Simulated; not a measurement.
# Collinear magnetic orders of CrN in P4/nmm, not its usual structure

Does CrN in P4/nmm, not its usual structure prefer parallel or opposed moments?

Main program and level: unnamed code; PBEsol; plane-wave spin-polarised DFT, collinear, default PAW files, self-consistent single point.

## Step 1: The starting structure

Symmetry: P4/nmm, No. 129, tetragonal system. Conventional cell: a = 2.932 Å, b = 2.932 Å, c = 4.135 Å, α = 90.00°, β = 90.00°, γ = 90.00°. Nearest to Cr lie 6 N at 2.05 to 2.09 Å. Nearest to N lie 6 Cr at 2.05 to 2.09 Å. Farther neighbours and most contacts between anions are not listed.

Coordinates:

```cif
data_structure
_symmetry_space_group_name_H-M 'P4/nmm:1'
_symmetry_Int_Tables_number 129
_cell_length_a 2.9323
_cell_length_b 2.9323
_cell_length_c 4.1347
_cell_angle_alpha 90.000
_cell_angle_beta 90.000
_cell_angle_gamma 90.000
_cell_volume 35.55
loop_
_atom_site_label
_atom_site_type_symbol
_atom_site_symmetry_multiplicity
_atom_site_Wyckoff_symbol
_atom_site_fract_x
_atom_site_fract_y
_atom_site_fract_z
_atom_site_occupancy
Cr1 Cr 2 c 0.00000 0.50000 0.73012 1
N1 N 2 c 0.50000 0.00000 0.76500 1
```

## Step 2: Run 1 (ferro ++++)

The first start has every moment pointing the same way.

Input file input.yaml:

```yaml
crystal:
  lattice:
    - [2.9323028812, 0.0, 0.0]
    - [0.0, 2.9323028812, 0.0]
    - [0.0, 0.0, 8.2693060001]
  atoms:
    - { symbol: Cr, position: [0.0, 0.5, 0.8650885], spin: 3.0 }
    - { symbol: Cr, position: [0.5, 0.0, 0.1349115], spin: 3.0 }
    - { symbol: Cr, position: [0.0, 0.5, 0.3650315], spin: 3.0 }
    - { symbol: Cr, position: [0.5, 0.0, 0.6349685], spin: 3.0 }
    - { symbol: "N", position: [0.5, 0.0, 0.8824915] }
    - { symbol: "N", position: [0.0, 0.5, 0.1175085] }
    - { symbol: "N", position: [0.5, 0.0, 0.3825135] }
    - { symbol: "N", position: [0.0, 0.5, 0.6174865] }
magnetization:
  spin_polarized: true
kpoints:
  mp_grid: { grid: [8, 8, 4] }
hamiltonian:
  xc: pbesol
scf:
  occupations: { method: fermi_dirac, width: 0.1 }
  lower_state_search: "off"
checkpoint:
  write: ground.run
  compress: false
  write_wavefunctions: false
  write_every: 100000
```

The run is started by

```sh
> dft run input.yaml --threads 4 --pin off --max-ram 8192MiB --backend cpu --events-out ev --progress --plain --runs-dir out
```

Numbers of over 12 decimals in the logs are rounded to 6 here.

The program printed:

```text
Engine: dft, aarch64-unknown-linux-gnu
Pseudopotentials: kind: paw
Pseudopotential: Cr, paw, valence charge 14, recommended cutoff 420 eV (normal), Cr.paw
Pseudopotential: N, paw, valence charge 5, recommended cutoff 420 eV (normal), N.paw
Functional definition: PBEsol
  exchange = pbesol_x
  correlation = pbesol_c
Crystal: 8 atoms, lattice volume = 71.103 Å³
Basis set: ecut = 420 eV, 1359 PW (Γ)
Bands: 53, of which v1, the nominal top of the filled ones, is band 38 counted from 1 (37 counted from 0)
Symmetry: 16 space group operations
Space group: P4/nmm (ITA 129), of the structure as read, at distance tolerance 4.1e-5 Å
Magnetic group: BNS 129.411 (UNI 1071), of the structure as read, at distance tolerance 4.1e-5 Å
k-points: 45 of 256
Non-local potential: Cr, projectors of the file, l = 0: 3, l = 1: 2, l = 2: 3, l = 3: 1
Non-local potential: N, projectors of the file, l = 0: 2, l = 1: 2, l = 2: 1
PAW form: soft (Blöchl's): semilocal exchange-correlation on the pseudo side does not see the compensation charge
PAW frozen core: Cr, regenerated for the run's functional, and the local potential with it (the file was generated under x = pbe(κ = 0.804, μ = 0.219515), c = pbe(β = 0.066725))
PAW frozen core: N, regenerated for the run's functional, and the local potential with it (the file was generated under x = pbe(κ = 0.804, μ = 0.219515), c = pbe(β = 0.066725))
PAW one-centre angular grid: Cr, 590 points (default); XC on 64 Gauss nodes
PAW one-centre angular grid: N, 110 points (default); XC on 64 Gauss nodes
Initial density: superposition of atomic densities (chi_scale 0.1, normalization cell, long waves kept (reshape's long-wave potential 0.01 eV rms))
Starting moments: Σ|m| = 12 μB on 4 of 8 sites
Initial wavefunctions: pseudopotential atomic-orbital guess
Functional: x = pbesol(κ = 0.804, μ = 0.123457), c = pbesol(β = 0.046)
SCF iter   1: F=—  HF=-14917.826953 eV  |F-HF|=—  |Δ(HF+E_count)|=         —  Δρ=1.22e-1 (↑1.22e-1 ↓6.64e-2)  dr2=2.31e1  dr2_m=1.42e0  M=8.127 μB ∫|m|=8.434 μB  β_m=0.30  ethr=3.10e-3  ⟨swp⟩=6.0  Hψ=15407  notcnv=0
preconditioner: auto → Kerker (q_TF=auto, 2.759 Å⁻¹)  [metal: Δε(μ)=0.019 eV  Ē_g=9.641 eV  σ=0.100 eV  W_gap=0.05  n_scr=26 (ndim 8)  ℏωp=29.2 eV  f_vac=0.000  D(μ)=8.97/eV (n_scr^D=112)]
spin=Collinear: Kerker preconditioning applied to the charge; magnetization (m = ρ↑ − ρ↓) channel mixes plain (no charge-response kernel on spin).
SCF iter   2: F=—  HF=-14914.307767 eV  |F-HF|=—  |Δ(HF+E_count)|=    3.52e0  Δρ=4.69e-2 (↑4.69e-2 ↓2.87e-2)  dr2=2.25e0  dr2_m=4.40e-1  M=8.962 μB ∫|m|=9.433 μB  β_m=0.30  ethr=3.10e-3  ⟨swp⟩=3.0  Hψ=10137  notcnv=0  defer=40
Mixer restart at iter 2: flushing history
spin-set hold released at iteration 2 (the charge has settled, or the pull on large starting moments outlasts its swing): the magnetisation degrees of freedom join the quasi-Newton model from the next iteration; the mixer history was flushed
SCF iter   3: F=—  HF=-14914.201759 eV  |F-HF|=—  |Δ(HF+E_count)|=   1.06e-1  Δρ=2.96e-2 (↑2.96e-2 ↓2.07e-2)  dr2=5.85e-1  dr2_m=2.02e-1  M=8.939 μB ∫|m|=9.435 μB  β_m=0.49  ethr=2.97e-3  ⟨swp⟩=2.0  Hψ=6365  notcnv=0  defer=40
SCF iter   4: F=—  HF=-14914.255624 eV  |F-HF|=—  |Δ(HF+E_count)|=   5.39e-2  Δρ=1.46e-2 (↑1.46e-2 ↓8.27e-3)  dr2=2.16e-1  dr2_m=3.95e-2  M=8.770 μB ∫|m|=9.223 μB  β_m=0.53  ethr=7.70e-4  ⟨swp⟩=2.5  Hψ=7099  notcnv=0  defer=46
SCF iter   5: F=—  HF=-14914.266750 eV  |F-HF|=—  |Δ(HF+E_count)|=   1.11e-2  Δρ=1.28e-2 (↑1.28e-2 ↓4.76e-3)  dr2=3.95e-1  dr2_m=1.51e-2  M=8.695 μB ∫|m|=9.122 μB  β_m=0.41  ethr=2.84e-4  ⟨swp⟩=2.1  Hψ=7001  notcnv=0  defer=47
SCF iter   6: F=—  HF=-14914.254921 eV  |F-HF|=—  |Δ(HF+E_count)|=   1.18e-2  Δρ=2.86e-3 (↑2.15e-3 ↓2.86e-3)  dr2=1.49e-2  dr2_m=1.45e-3  M=8.697 μB ∫|m|=9.119 μB  β_m=0.61  ethr=2.84e-4  ⟨swp⟩=2.0  Hψ=6067  notcnv=0  defer=46
SCF iter   7: F=—  HF=-14914.256419 eV  |F-HF|=—  |Δ(HF+E_count)|=   1.50e-3  Δρ=8.49e-4 (↑8.49e-4 ↓5.26e-4)  dr2=8.85e-4  dr2_m=2.19e-4  M=8.685 μB ∫|m|=9.070 μB  β_m=0.74  ethr=1.96e-5  ⟨swp⟩=1.6  Hψ=5525  notcnv=0  defer=46
SCF iter   8: F=—  HF=-14914.256280 eV  |F-HF|=—  |Δ(HF+E_count)|=   1.38e-4  Δρ=3.26e-4 (↑3.26e-4 ↓1.53e-4)  dr2=1.10e-4  dr2_m=2.59e-5  M=8.679 μB ∫|m|=9.051 μB  β_m=0.87  ethr=1.16e-6  ⟨swp⟩=2.0  Hψ=6399  notcnv=0  defer=46
SCF iter   9: F=—  HF=-14914.256267 eV  |F-HF|=—  |Δ(HF+E_count)|=   1.35e-5  Δρ=1.55e-4 (↑1.55e-4 ↓6.35e-5)  dr2=3.01e-5  dr2_m=3.11e-6  M=8.674 μB ∫|m|=9.041 μB  β_m=0.94  ethr=1.45e-7  ⟨swp⟩=2.0  Hψ=6441  notcnv=0  defer=46
SCF iter  10: F=—  HF=-14914.256262 eV  |F-HF|=—  |Δ(HF+E_count)|=   5.23e-6  Δρ=9.37e-5 (↑9.37e-5 ↓5.08e-5)  dr2=1.74e-5  dr2_m=7.81e-7  M=8.672 μB ∫|m|=9.040 μB  β_m=0.78  ethr=3.97e-8  ⟨swp⟩=2.4  Hψ=6672  notcnv=0  defer=46
SCF iter  11: F=—  HF=-14914.256261 eV  |F-HF|=—  |Δ(HF+E_count)|=   9.85e-7  Δρ=2.07e-5 (↑2.07e-5 ↓1.89e-5)  dr2=4.41e-7  dr2_m=1.78e-7  M=8.671 μB ∫|m|=9.039 μB  β_m=0.89  ethr=2.29e-8  ⟨swp⟩=1.0  Hψ=4721  notcnv=0  defer=46
SCF iter  12: F=—  HF=-14914.256261 eV  |F-HF|=—  |Δ(HF+E_count)|=   1.02e-7  Δρ=1.58e-5 (↑1.58e-5 ↓6.55e-6)  dr2=2.63e-7  dr2_m=4.52e-8  M=8.670 μB ∫|m|=9.038 μB  β_m=0.94  ethr=1.32e-10  ⟨swp⟩=2.4  Hψ=8789  notcnv=0
SCF iter  13: F=-14914.256261 eV  HF=-14914.256261 eV  |F-HF|=1.13e-8  |Δ(HF+E_count)|=  7.33e-10  Δρ=2.48e-6 (↑2.48e-6 ↓1.52e-6)  dr2=1.44e-8  dr2_m=8.77e-10  M=8.670 μB ∫|m|=9.038 μB  ethr=1.32e-10  ⟨swp⟩=1.0  Hψ=9978  notcnv=0
SCF 1 converged in 13 iterations: F = -14914.256261 eV  dr2 = 1.44e-8
  greatest PAW one-centre occupation: 1.000 electrons in one spin orbital (limit 2), on the Cr atom at site 3 (counted from 0), in its partial waves of l = 0
SCF converged after 13 iterations
Magnetization: 8.6695 μB (42.3348 up, 33.6652 down)
Absolute magnetization: 9.0378 μB (∫|ρ↑−ρ↓|, with the PAW one-centre terms)
Spin contamination: 0.1054 ħ² per cell (⟨S²⟩ above its minimum at these occupations)
Per-site moments (μB) at R_I (Å): [(1.875921, 0.844592), (1.875921, 0.844592), (1.875524, 0.844323), (1.875524, 0.844323), (-0.039335, 0.844323), (-0.039335, 0.844323), (-0.039325, 0.844592), (-0.039325, 0.844592)]
Free energy (F): -14914.256261 eV
Harris-Foulkes:  -14914.256261 eV  (|F-HF|=1.13e-8)
Internal energy: -14914.010744 eV  (E = F + TS)
E sigma→0 (E₀):  -14914.133503 eV
Entropy (-TS):   -0.245516 eV (-30.690 meV/atom)
Fermi energy:    17.178937 eV
--- Per-component energies (eV) ---
  E_band       = -575.473993
  E_kinetic    = 1887.194363
  E_local      = -5598.296447  (includes V_loc(G=0)·N_el)
  E_nonlocal   = 509.097132
  E_hartree    = 2335.057391
  E_xc         = -790.424913
  E_vxc        = -1011.712714  (∫ρ·V_xc dr)
  E_paw        = -5160.348044  (= ΣΔE_a)
  E_vpaw       = -1031.874494  (= ΣTr[D̂ρ^β])
  E_aug_tail   = 0.001467  (compensation charges beyond the density's cutoff)
  E_ewald      = -8097.044087
  E_core_change = 0.752393  (= ΣΔE_core)
  E_smearing   = -0.245516  (= −TS)
  E_closure    = -0.000000  (closes the sum)
  Σ components = -14914.256261   (vs F -14914.256261, Δ=0.00e0)
```

The job ended after 6.7 s (4 threads of Arm Neoverse V1, shared host; peak memory 0.53 GiB).

Site moment by atom:

| atom | site moment (μB) |
| --- | --- |
| Cr1 | 1.88 |
| Cr2 | 1.88 |
| Cr3 | 1.88 |
| Cr4 | 1.88 |
| N5 | -0.04 |
| N6 | -0.04 |
| N7 | -0.04 |
| N8 | -0.04 |

The run ends ferromagnetic, with moments up to 1.88 μB.

## Step 3: Start 2: antiferro +−+−

Now an order with opposed moments, at the same cutoff and smearing.

input.yaml, the sections that differ from step 2:

```yaml
crystal:
  lattice:
    - [2.9323028812, 0.0, 0.0]
    - [0.0, 2.9323028812, 0.0]
    - [0.0, 0.0, 8.2693060001]
  atoms:
    - { symbol: Cr, position: [0.0, 0.5, 0.8650885], spin: 3.0 }
    - { symbol: Cr, position: [0.5, 0.0, 0.1349115], spin: -3.0 }
    - { symbol: Cr, position: [0.0, 0.5, 0.3650315], spin: 3.0 }
    - { symbol: Cr, position: [0.5, 0.0, 0.6349685], spin: -3.0 }
    - { symbol: "N", position: [0.5, 0.0, 0.8824915] }
    - { symbol: "N", position: [0.0, 0.5, 0.1175085] }
    - { symbol: "N", position: [0.5, 0.0, 0.3825135] }
    - { symbol: "N", position: [0.0, 0.5, 0.6174865] }
output:
  write_density: true
  write_potential: true
  elf: true
  volumetric_format: npy
# magnetization, kpoints, hamiltonian, scf, checkpoint: as in step 2
```

The program printed:

```text
[...]
Crystal: 8 atoms, lattice volume = 71.103 Å³
Basis set: ecut = 420 eV, 1359 PW (Γ)
Bands: 53, of which v1, the nominal top of the filled ones, is band 38 counted from 1 (37 counted from 0)
Symmetry: 8 space group operations
[...]
k-points: 45 of 256 (time reversal used)
[...]
Starting moments: Σ|m| = 12 μB on 4 of 8 sites
Starting magnetic order: antiferromagnet; an inversion exchanges its spin sublattices: spin-degenerate at every k-point
[...]
SCF iter   1: F=—  HF=-14918.760867 eV  |F-HF|=—  |Δ(HF+E_count)|=         —  Δρ=1.01e-1 (↑1.01e-1 ↓1.01e-1)  dr2=2.52e1  dr2_m=1.22e0  M=0.000 μB ∫|m|=8.561 μB  β_m=0.30  ethr=3.10e-3  ⟨swp⟩=6.0  Hψ=15846  notcnv=0
[...]
SCF iter  16: F=-14914.840953 eV  HF=-14914.840953 eV  |F-HF|=1.29e-8  |Δ(HF+E_count)|=   9.72e-9  Δρ=2.76e-6 (↑2.76e-6 ↓2.60e-6)  dr2=1.52e-8  dr2_m=9.08e-10  M=-0.000 μB ∫|m|=9.295 μB  ethr=1.32e-10  ⟨swp⟩=1.0  Hψ=9850  notcnv=0
SCF 1 converged in 16 iterations: F = -14914.840953 eV  dr2 = 1.52e-8
[...]
SCF converged after 16 iterations
Magnetization: -0.0000 μB (38.0000 up, 38.0000 down)
Absolute magnetization: 9.3046 μB (∫|ρ↑−ρ↓|, with the PAW one-centre terms)
[...]
Per-site moments (μB) at R_I (Å): [(1.908198, 0.844592), (-1.908201, 0.844592), (1.907771, 0.844323), (-1.907768, 0.844323), (0.016153, 0.844323), (-0.016154, 0.844323), (0.016134, 0.844592), (-0.016134, 0.844592)]
Free energy (F): -14914.840953 eV
[...]
Internal energy: -14914.674514 eV  (E = F + TS)
E sigma→0 (E₀):  -14914.757734 eV
Entropy (-TS):   -0.166440 eV (-20.805 meV/atom)
Fermi energy:    16.955234 eV
[...]
--- Band table (eV; the first three rows and the last of 90) ---
  k-point 0 ↑: bands = [... 34 lower, 15.6066, 15.6066, 15.7716, 16.1677, 16.2555, 16.2677, 16.4996, 17.0245, ... 11 higher]
  k-point 1 ↑: bands = [... 34 lower, 15.8505, 15.9879, 15.9879, 16.1814, 16.1910, 16.2520, 16.8821, 16.8821, ... 11 higher]
  k-point 2 ↑: bands = [... 34 lower, 16.0274, 16.0278, 16.2156, 16.2159, 16.4982, 16.4982, 16.5003, 16.5003, ... 11 higher]
  k-point 44 ↓: bands = [... 34 lower, 15.3466, 15.3466, 16.7972, 16.7974, 17.9620, 17.9631, 18.0455, 18.0473, ... 11 higher]
```

The job ended after 14 s (4 threads; peak memory 0.53 GiB; 55 s of CPU time).

Site moment by atom:

| atom | site moment (μB) |
| --- | --- |
| Cr1 | 1.91 |
| Cr2 | -1.91 |
| Cr3 | 1.91 |
| Cr4 | -1.91 |
| N5 | 0.02 |
| N6 | -0.02 |
| N7 | 0.02 |
| N8 | -0.02 |

The run ends antiferromagnetic, with moments up to 1.91 μB, 73.1 meV an atom below the first run in free energy.

Spin density in the ac plane at fractional y = 0.000, with atoms of Cr and N within 0.2 Å of it.

Values in e/Å³, 24 rows by 15 columns, each cell a mean:
```
 0.0  0.0  0.0  0.0  0.0  0.0  0.0  0.1  0.1  0.0  0.0  0.0  0.0  0.0  0.0
 0.0  0.0  0.0  0.0  0.0  0.0  0.1  0.2  0.2  0.1  0.0  0.0  0.0  0.0  0.0
 0.0  0.0  0.0  0.0  0.0  0.0 -0.1  0.1  0.1 -0.1  0.0  0.0  0.0  0.0  0.0
 0.0  0.0  0.0  0.0  0.0  0.0  0.0  0.1  0.1  0.0  0.0  0.0  0.0  0.0  0.0
 0.0  0.0  0.0  0.0  0.0  0.0  0.0  0.0  0.0  0.0  0.0  0.0  0.0  0.0  0.0
 0.0  0.0  0.0  0.0  0.0  0.0  0.0  0.0  0.0  0.0  0.0  0.0  0.0  0.0  0.0
 0.0  0.0  0.0 -0.1 -0.2 -0.3 -0.3 -0.2 -0.2 -0.3 -0.3 -0.2 -0.1  0.0  0.0
 0.0  0.0 -0.1 -0.2 -0.4 -0.9 -1.4 -1.7 -1.7 -1.4 -0.9 -0.4 -0.2 -0.1  0.0
 0.0  0.0 -0.1 -0.2 -0.5 -1.2 -2.2 -3.3 -3.3 -2.2 -1.2 -0.5 -0.2 -0.1  0.0
 0.0  0.0 -0.1 -0.1 -0.4 -0.9 -1.3 -1.7 -1.7 -1.3 -0.9 -0.4 -0.1 -0.1  0.0
 0.0  0.0  0.0 -0.1 -0.2 -0.3 -0.3 -0.2 -0.2 -0.3 -0.3 -0.2 -0.1  0.0  0.0
 0.0  0.0  0.0  0.0  0.0  0.0  0.0  0.0  0.0  0.0  0.0  0.0  0.0  0.0  0.0
 0.0  0.0  0.0  0.0  0.0  0.0  0.0  0.1  0.1  0.0  0.0  0.0  0.0  0.0  0.0
 0.0  0.0  0.0  0.0  0.0  0.0  0.1  0.2  0.2  0.1  0.0  0.0  0.0  0.0  0.0
 0.0  0.0  0.0  0.0  0.0  0.0 -0.1  0.1  0.1 -0.1  0.0  0.0  0.0  0.0  0.0
 0.0  0.0  0.0  0.0  0.0  0.0  0.0  0.1  0.1  0.0  0.0  0.0  0.0  0.0  0.0
 0.0  0.0  0.0  0.0  0.0  0.0  0.0  0.0  0.0  0.0  0.0  0.0  0.0  0.0  0.0
 0.0  0.0  0.0  0.0  0.0  0.0  0.0  0.0  0.0  0.0  0.0  0.0  0.0  0.0  0.0
 0.0  0.0  0.0 -0.1 -0.2 -0.3 -0.3 -0.2 -0.2 -0.3 -0.3 -0.2 -0.1  0.0  0.0
 0.0  0.0 -0.1 -0.2 -0.4 -0.9 -1.4 -1.7 -1.7 -1.4 -0.9 -0.4 -0.2 -0.1  0.0
 0.0  0.0 -0.1 -0.2 -0.5 -1.2 -2.2 -3.3 -3.3 -2.2 -1.2 -0.5 -0.2 -0.1  0.0
 0.0  0.0 -0.1 -0.1 -0.4 -0.9 -1.3 -1.7 -1.7 -1.3 -0.9 -0.4 -0.1 -0.1  0.0
 0.0  0.0  0.0 -0.1 -0.2 -0.3 -0.3 -0.2 -0.2 -0.3 -0.3 -0.2 -0.1  0.0  0.0
 0.0  0.0  0.0  0.0  0.0  0.0  0.0  0.0  0.0  0.0  0.0  0.0  0.0  0.0  0.0
```
Columns run along a (2.9 Å), rows up along c (8.3 Å). Atoms in or near the plane, at fractional coordinates: Cr at (0.50, 0.13), Cr at (0.50, 0.63), N at (0.50, 0.88), N at (0.50, 0.38).

Valence density in the ac plane at fractional y = 0.000, with atoms of Cr and N within 0.2 Å of it. It is the smooth field of the valence electrons, not physical close to the nuclei.

Ten steps, logarithmic in the rise over the least value, from '0' (0 e/Å³) to '9' (21 e/Å³), each cell a mean:
```
000122344322100
001234555543210
011235666653211
001234555543210
000123344332100
000012222221000
000123455432100
001246888864210
001257999975210
001246788764210
000123455432100
000011222211000
000122344322100
001234555543210
011235666653211
001234555543210
000123344332100
000012222221000
000123455432100
001246888864210
001257999975210
001246788764210
000123455432100
000011222211000
```
Columns run along a (2.9 Å), rows up along c (8.3 Å). Atoms in or near the plane, at fractional coordinates: Cr at (0.50, 0.13), Cr at (0.50, 0.63), N at (0.50, 0.88), N at (0.50, 0.38).

ELF in the ac plane at fractional y = 0.000, with atoms of Cr and N within 0.2 Å of it. It is the smooth field of the valence electrons, not physical close to the nuclei.

Values, 24 rows by 15 columns, each cell a mean:
```
0.08 0.10 0.19 0.37 0.56 0.71 0.78 0.81 0.81 0.78 0.71 0.56 0.37 0.19 0.10
0.12 0.17 0.34 0.60 0.76 0.79 0.70 0.55 0.55 0.70 0.79 0.76 0.60 0.34 0.17
0.14 0.20 0.40 0.68 0.79 0.75 0.45 0.12 0.12 0.45 0.75 0.79 0.68 0.40 0.20
0.14 0.19 0.36 0.62 0.77 0.78 0.66 0.47 0.47 0.66 0.78 0.77 0.62 0.36 0.19
0.13 0.15 0.24 0.40 0.57 0.68 0.74 0.76 0.76 0.74 0.68 0.57 0.40 0.24 0.15
0.12 0.13 0.16 0.20 0.24 0.27 0.28 0.29 0.29 0.28 0.27 0.24 0.20 0.16 0.13
0.12 0.12 0.13 0.14 0.19 0.29 0.35 0.37 0.37 0.35 0.29 0.19 0.14 0.13 0.12
0.13 0.13 0.11 0.18 0.42 0.68 0.80 0.84 0.84 0.80 0.68 0.42 0.18 0.11 0.13
0.14 0.13 0.11 0.21 0.52 0.78 0.90 0.94 0.94 0.90 0.78 0.52 0.21 0.11 0.13
0.13 0.13 0.11 0.17 0.41 0.66 0.78 0.83 0.83 0.78 0.66 0.41 0.17 0.11 0.13
0.10 0.10 0.10 0.11 0.17 0.27 0.35 0.38 0.38 0.35 0.27 0.17 0.11 0.10 0.10
0.07 0.07 0.09 0.13 0.18 0.22 0.26 0.28 0.28 0.26 0.22 0.18 0.13 0.09 0.07
0.08 0.10 0.19 0.37 0.56 0.71 0.78 0.81 0.81 0.78 0.71 0.56 0.37 0.19 0.10
0.12 0.17 0.34 0.60 0.76 0.79 0.70 0.55 0.55 0.70 0.79 0.76 0.60 0.34 0.17
0.14 0.20 0.40 0.68 0.79 0.75 0.45 0.12 0.12 0.45 0.75 0.79 0.68 0.40 0.20
0.14 0.19 0.36 0.62 0.77 0.78 0.66 0.47 0.47 0.66 0.78 0.77 0.62 0.36 0.19
0.13 0.15 0.24 0.40 0.57 0.68 0.74 0.76 0.76 0.74 0.68 0.57 0.40 0.24 0.15
0.12 0.13 0.16 0.20 0.24 0.27 0.28 0.29 0.29 0.28 0.27 0.24 0.20 0.16 0.13
0.12 0.12 0.13 0.14 0.19 0.29 0.35 0.37 0.37 0.35 0.29 0.19 0.14 0.13 0.12
0.13 0.13 0.11 0.18 0.42 0.68 0.80 0.84 0.84 0.80 0.68 0.42 0.18 0.11 0.13
0.14 0.13 0.11 0.21 0.52 0.78 0.90 0.94 0.94 0.90 0.78 0.52 0.21 0.11 0.13
0.13 0.13 0.11 0.17 0.41 0.66 0.78 0.83 0.83 0.78 0.66 0.41 0.17 0.11 0.13
0.10 0.10 0.10 0.11 0.17 0.27 0.35 0.38 0.38 0.35 0.27 0.17 0.11 0.10 0.10
0.07 0.07 0.09 0.13 0.18 0.22 0.26 0.28 0.28 0.26 0.22 0.18 0.13 0.09 0.07
```
Columns run along a (2.9 Å), rows up along c (8.3 Å). Atoms in or near the plane, at fractional coordinates: Cr at (0.50, 0.13), Cr at (0.50, 0.63), N at (0.50, 0.88), N at (0.50, 0.38).

[end of part 1 of 2]

[Logs and program files are shortened in this print: banners, set-up blocks, solver, clock and traceback lines can be left out without a mark of their own.]

[Logs are printed without paths, hosts, clocks, repeated set-up lines and the standing remarks that a program may print on its own settings, such as how far it seeks lower states.]

[Hosts, paths, dates, database ids (printed as entryN), source tags and the programs' standing remarks are cut or masked in the printed files.]

[Where a cell is said to come from a database of computed structures, the database is the Materials Project.]
